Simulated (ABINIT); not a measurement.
**Ca2Pb (Fm-3m): G0W0 with ABINIT, start to end**

Aim: the G0W0 gap of Ca2Pb (Fm-3m) on LDA, step by step.

Main program and level: ABINIT 10.8.3; LDA and many-body steps on it, plane waves.

Report form: the programs' logs are mostly left out.

## (1) The structure

The structure is cubic, space group Fm-3m (No. 225). The conventional cell has a = 7.603 Å, b = 7.603 Å, c = 7.603 Å, α = 90.00°, β = 90.00°, γ = 90.00°. Nearest to Ca lie 4 Pb at 3.29 Å. Pb has 8 Ca at 3.29 Å nearest. Farther neighbours are not listed.

The cell and positions are those that the Materials Project relaxed with its own functionals (PBE, PBE+U or r2SCAN), kept fixed. Spin-orbit coupling is left out unless a step names it.

## (2) Ground state

This step: ABINIT 10.8.3; DFT, LDA, plane waves, norm-conserving pseudopotentials.

The ground-state density comes first.

File run.abi:

```
acell 3*1.0 Angstrom
rprim 
  0.000000000000 3.801573480000 3.801573480000
  3.801573480000 0.000000000000 3.801573480000
  3.801573480000 3.801573480000 0.000000000000
ntypat 2
znucl 20 82
natom 3
typat 1 1 2
xred 
  0.750000000000 0.750000000000 0.750000000000
  0.250000000000 0.250000000000 0.250000000000
  0.000000000000 0.000000000000 0.000000000000
pp_dirpath "pseudos"
pseudos "Ca.upf, Pb.upf"
ecut 32
ngkpt 6 6 6
nshiftk 1
shiftk 0 0 0
kptopt 1
chksymbreak 0
nband 26
occopt 1
tolvrs 1e-10
nstep 60
prtwf 0
optforces 0
optstress 0
indata_prefix "in"
outdata_prefix "out"
tmpdata_prefix "tmp"
```

Launch:

```
OMP_NUM_THREADS=1 mpirun -n 4 abinit run.abi > log
```

The job ended after 30 s (4 MPI ranks of Intel Xeon Platinum 8488C (Sapphire Rapids), shared host; peak memory 0.45 GiB; 2 min of CPU time).

This step gave:

- total energy: -7813.0013 eV
- gap: 0.6748 eV
- k of the valence top: 0.5, 0, 0
- k of the conduction bottom: 0.5, 0.5, 0
- least direct gap: 0.7249 eV

The gap is indirect, with the least direct gap 0.05 eV higher.

## (3) Bands along the symmetry lines

The cheap functional maps the bands first; the places of the edges decide which points the dearer methods must see.

File run.abi:

```
acell 3*1.0 Angstrom
rprim 
  0.000000000000 3.801573480000 3.801573480000
  3.801573480000 0.000000000000 3.801573480000
  3.801573480000 3.801573480000 0.000000000000
ntypat 2
znucl 20 82
natom 3
typat 1 1 2
xred 
  0.750000000000 0.750000000000 0.750000000000
  0.250000000000 0.250000000000 0.250000000000
  0.000000000000 0.000000000000 0.000000000000
pp_dirpath "pseudos"
pseudos "Ca.upf, Pb.upf"
ecut 32
iscf -2
irdden 1
kptopt 0
nkpt 50
kpt 
  0.00000000 0.00000000 0.00000000
  0.06250000 0.00000000 0.06250000
  0.12500000 0.00000000 0.12500000
  0.18750000 0.00000000 0.18750000
  0.25000000 0.00000000 0.25000000
  0.31250000 0.00000000 0.31250000
  0.37500000 0.00000000 0.37500000
  0.43750000 0.00000000 0.43750000
  0.50000000 0.00000000 0.50000000
  0.51562500 0.03125000 0.51562500
  0.53125000 0.06250000 0.53125000
  0.54687500 0.09375000 0.54687500
  0.56250000 0.12500000 0.56250000
  0.57812500 0.15625000 0.57812500
  0.59375000 0.18750000 0.59375000
  0.60937500 0.21875000 0.60937500
  0.62500000 0.25000000 0.62500000
  0.37500000 0.37500000 0.75000000
  0.32812500 0.32812500 0.65625000
  0.28125000 0.28125000 0.56250000
  0.23437500 0.23437500 0.46875000
  0.18750000 0.18750000 0.37500000
  0.14062500 0.14062500 0.28125000
  0.09375000 0.09375000 0.18750000
  0.04687500 0.04687500 0.09375000
  0.00000000 0.00000000 0.00000000
  0.06250000 0.06250000 0.06250000
  0.12500000 0.12500000 0.12500000
  0.18750000 0.18750000 0.18750000
  0.25000000 0.25000000 0.25000000
  0.31250000 0.31250000 0.31250000
  0.37500000 0.37500000 0.37500000
  0.43750000 0.43750000 0.43750000
  0.50000000 0.50000000 0.50000000
  0.50000000 0.46875000 0.53125000
  0.50000000 0.43750000 0.56250000
  0.50000000 0.40625000 0.59375000
  0.50000000 0.37500000 0.62500000
  0.50000000 0.34375000 0.65625000
  0.50000000 0.31250000 0.68750000
  0.50000000 0.28125000 0.71875000
  0.50000000 0.25000000 0.75000000
  0.50000000 0.21875000 0.71875000
  0.50000000 0.18750000 0.68750000
  0.50000000 0.15625000 0.65625000
  0.50000000 0.12500000 0.62500000
  0.50000000 0.09375000 0.59375000
  0.50000000 0.06250000 0.56250000
  0.50000000 0.03125000 0.53125000
  0.50000000 0.00000000 0.50000000
istwfk *1
nband 28
nbdbuf 2
tolwfr 1e-08
nstep 40
prtwf 0
prtvol 0
indata_prefix "in"
outdata_prefix "out"
tmpdata_prefix "tmp"
```

Wall time 97 s (4 MPI ranks); peak memory 0.46 GiB.

This step gave:

- gap: 0.6748 eV
- k of the valence top: 0.5, 0.5, 0.5
- k of the conduction bottom: 0.5, 0, 0.5
- least direct gap: 0.7249 eV

The gap is 0.675 eV, as in the run before at this level.

The electronic bands at the labelled points (eV, zero at the top of the highest filled band):

```csv
point,band 18,band 19,band 20,band 21,band 22,band 23,band 24,band 25
Γ,-7.80,-0.22,-0.22,-0.22,0.90,1.82,1.82,4.47
halfway,-7.53,-1.49,-0.13,-0.13,1.49,2.00,2.50,3.17
X,-7.24,-2.00,-0.05,-0.05,0.67,1.48,2.20,3.37
halfway,-7.24,-1.91,-0.42,-0.04,0.82,1.75,2.25,3.26
U,-7.25,-1.64,-0.99,-0.02,1.05,2.18,2.37,2.97
jump to K,-7.25,-1.64,-0.99,-0.02,1.05,2.18,2.37,2.97
halfway,-7.51,-1.48,-0.40,-0.05,1.85,2.03,3.05,3.17
Γ,-7.80,-0.22,-0.22,-0.22,0.90,1.82,1.82,4.47
halfway,-7.60,-1.38,-0.11,-0.11,1.95,1.95,2.36,3.37
L,-7.37,-1.97,0.00,0.00,2.09,2.26,2.26,2.71
halfway,-7.31,-1.71,-0.78,-0.06,1.52,2.32,2.63,2.83
W,-7.24,-1.29,-1.29,-0.36,1.27,2.31,2.31,3.04
halfway,-7.24,-1.82,-0.55,-0.23,0.99,1.91,2.28,3.22
X,-7.24,-2.00,-0.05,-0.05,0.67,1.48,2.20,3.37
```

## (4) Empty states on the mesh, 2×2×2 mesh, 72 bands

The sums over transitions need many empty states on a uniform mesh; this step solves for them.

File run.abi:

```
acell 3*1.0 Angstrom
rprim 
  0.000000000000 3.801573480000 3.801573480000
  3.801573480000 0.000000000000 3.801573480000
  3.801573480000 3.801573480000 0.000000000000
ntypat 2
znucl 20 82
natom 3
typat 1 1 2
xred 
  0.750000000000 0.750000000000 0.750000000000
  0.250000000000 0.250000000000 0.250000000000
  0.000000000000 0.000000000000 0.000000000000
pp_dirpath "pseudos"
pseudos "Ca.upf, Pb.upf"
ecut 32
ngkpt 2 2 2
nshiftk 1
shiftk 0 0 0
kptopt 1
chksymbreak 0
iscf -2
irdden 1
istwfk *1
nband 72
nbdbuf 6
tolwfr 1e-09
nstep 60
prtvol 0
indata_prefix "in"
outdata_prefix "out"
tmpdata_prefix "tmp"
```

It took 14 s on 4 MPI ranks; peak memory 0.35 GiB.

This step gave:

```yaml
gap: 0.6748 eV
k_of_the_valence_top: 0.5, 0, 0
k_of_the_conduction_bottom: 0.5, 0.5, 0
least_direct_gap: 0.7249 eV
k_points_computed: 3
lowest_point_of_the_top_converged_band_above_the_valence_top: 22.42 eV
```

On this mesh the gap is 0.675 eV.

## (5) Screening, 2×2×2 mesh, 66 bands, screening to 87.1 eV

The RPA dielectric matrix is built and inverted for each q.

This step: RPA screening on LDA, plane waves, norm-conserving pseudopotentials.

run.abi, as its differences from that of step 4:

```diff
@@ -21,10 +21,11 @@
 chksymbreak 0
-iscf -2
-irdden 1
 istwfk *1
-nband 72
-nbdbuf 6
-tolwfr 1e-09
-nstep 60
-prtvol 0
+occopt 1
+irdwfk 1
+optdriver 3
+nband 66
+ecuteps 3.2
+inclvkb 2
+awtr 1
+symchi 1
 indata_prefix "in"
```

Elapsed: 6.7 s, on 4 MPI ranks; peak memory 0.79 GiB; 26 s of CPU time.

Numbers from this step:

| Item | Value |
| --- | --- |
| ε∞ with local fields, on this mesh, along the program's q direction | 56.05 |
| the same without local fields | 73.16 |
| plasma frequency | 22.96 eV |
| plane waves in the screening matrix | 181 |

Local fields lower ε∞ by 23 %. On a Γ-centred mesh this coarse the value itself is usually too large, while a short band sum pulls it down.

## (6) Self-energy, 2×2×2 mesh, 66 bands, screening to 87.1 eV

The self-energy is evaluated for the states that the input lists, and the levels follow from it, in one-shot runs by the linearised quasiparticle equation.

This step: G0W0 on LDA, plane waves, norm-conserving pseudopotentials.

run.abi, as its differences from that of step 5:

```diff
@@ -24,8 +24,19 @@
 irdwfk 1
-optdriver 3
+optdriver 4
 nband 66
+gwcalctyp 0
+ecutsigx 32
+symsigma 1
+nkptgw 3
+kptgw 
+  0.5000000000 0.0000000000 0.0000000000
+  0.5000000000 0.5000000000 0.0000000000
+  0.0000000000 0.0000000000 0.0000000000
+bdgw 
+  20 24
+  20 23
+  19 24
 ecuteps 3.2
-inclvkb 2
-awtr 1
-symchi 1
+irdscr 1
+ppmodel 1
 indata_prefix "in"
```

The job ended after 5.7 s (4 MPI ranks; peak memory 0.88 GiB).

This step gave:

| Quantity | Value |
| --- | --- |
| G0W0 gap on the points computed | 0.8030 eV |
| starting gap on the mesh | 0.6748 eV |
| k of the valence top | 0.5, 0, 0 |
| k of the conduction bottom | 0.5, 0.5, 0 |
| Z at the valence top | 0.785 |
| Z at the conduction bottom | 0.788 |
| least direct G0W0 gap on the computed points | 1.090 eV |

The gap on the mesh goes from 0.67 eV to 0.80 eV, a correction of +0.13 eV.

Limits: finite bands, cutoff and mesh; model gap, bands may invert with spin-orbit coupling; no spin-orbit coupling; coarse k mesh. v1 is the top filled band, c1 the lowest empty one. Levels before and after the correction, in eV, zero at the valence-band top of each column:

```csv
,conduction bottom,valence top
Kohn-Sham,0.67,0.00
G0W0,0.80,0.00
```

```csv
,level,energy (eV)
Kohn-Sham,(0.5 0 0) v2-v1,0.000
Kohn-Sham,(0.5 0 0) c1,2.087
Kohn-Sham,(0.5 0 0) c2-c3,2.256
Kohn-Sham,(0.5 0.5 0) v2-v1,-0.050
Kohn-Sham,(0.5 0.5 0) c1,0.675
Kohn-Sham,(0.5 0.5 0) c2,1.484
G0W0,(0.5 0 0) v2-v1,0.000
G0W0,(0.5 0 0) c1,2.420
G0W0,(0.5 0 0) c2-c3,2.952
G0W0,(0.5 0.5 0) v2-v1,-0.287
G0W0,(0.5 0.5 0) c1,0.803
G0W0,(0.5 0.5 0) c2,2.103
```

## (7) Where the time went

Times are wall times on 4 MPI ranks of Intel Xeon Platinum 8488C (Sapphire Rapids), shared host, good to a factor of about two.

```csv
step,time,share,memory (GiB)
ground state,30 s,20 %,0.45
bands along the symmetry lines,97 s,63 %,0.46
empty states on the mesh,14 s,9 %,0.35
screening,6.7 s,4 %,0.79
self-energy,5.7 s,4 %,0.88
```

## (8) Results

- LDA gap: 0.67 eV, indirect
- G0W0 gap on the mesh: 0.80 eV
- GW settings: 2×2×2 mesh, 66 bands, screening to 87.1 eV, Godby-Needs plasmon pole
- known limits: not at the basis limit; model gap, bands may invert with spin-orbit coupling; mesh may overstate the screening; no spin-orbit coupling; coarse k mesh

**Reading.** G0W0 moves the gap on the mesh from 0.67 eV to 0.80 eV (+0.13 eV), with Z of 0.79 and 0.79 at the edges. Local fields lower the RPA ε∞ on this mesh from 73.16 to 56.05; a Γ-centred mesh this coarse tends to raise both, most where the direct gap is narrow, while a short band sum lowers them. The dearest step here is «bands along the symmetry lines». Bands and cutoff are finite, so the gap is not at the basis limit. The miss can reach some tenths of an eV and take either sign; the mesh is an error of its own. The 2×2×2 mesh is coarse for this cell, which bears on the long-range parts of exchange and screening. Where an edge is built on 6p states of lead, bismuth or thallium, scalar-relativistic gaps usually stand too wide, by a few tenths to over one eV. With atoms this heavy and so narrow a gap, spin-orbit coupling can invert the bands. These scalar-relativistic gaps are then model values, not to be set against experiment, and a spin-orbit change taken from DFT can't simply be added. The RPA ε∞ on this mesh reaches over 25; with a narrow direct gap a coarse mesh can overstate it, and the correction is then too small.

[Paths, hosts, dates, memory and timing lines, banners, echoed tables and standing remarks are left out of the program output.]

[Logs are printed without paths, hosts, clocks, repeated set-up lines and the standing remarks that a program may print on its own settings, such as how far it seeks lower states.]

[Runs of the session that timed out or met a known fault of the program may be left out.]

[Hosts, paths, dates, database ids (printed as entryN), source tags and the programs' standing remarks are cut or masked in the printed files.]

[G0W0 gaps are taken among the corrected bands and points alone; a level outside them can change the order at an edge.]

[Where the unnamed code stands beside ABINIT at settings called matched, ABINIT's density can come from a denser mesh and the files from another edition; pairs whose starting gaps differed by over 0.03 eV were left out, so agreement reads better than it is.]
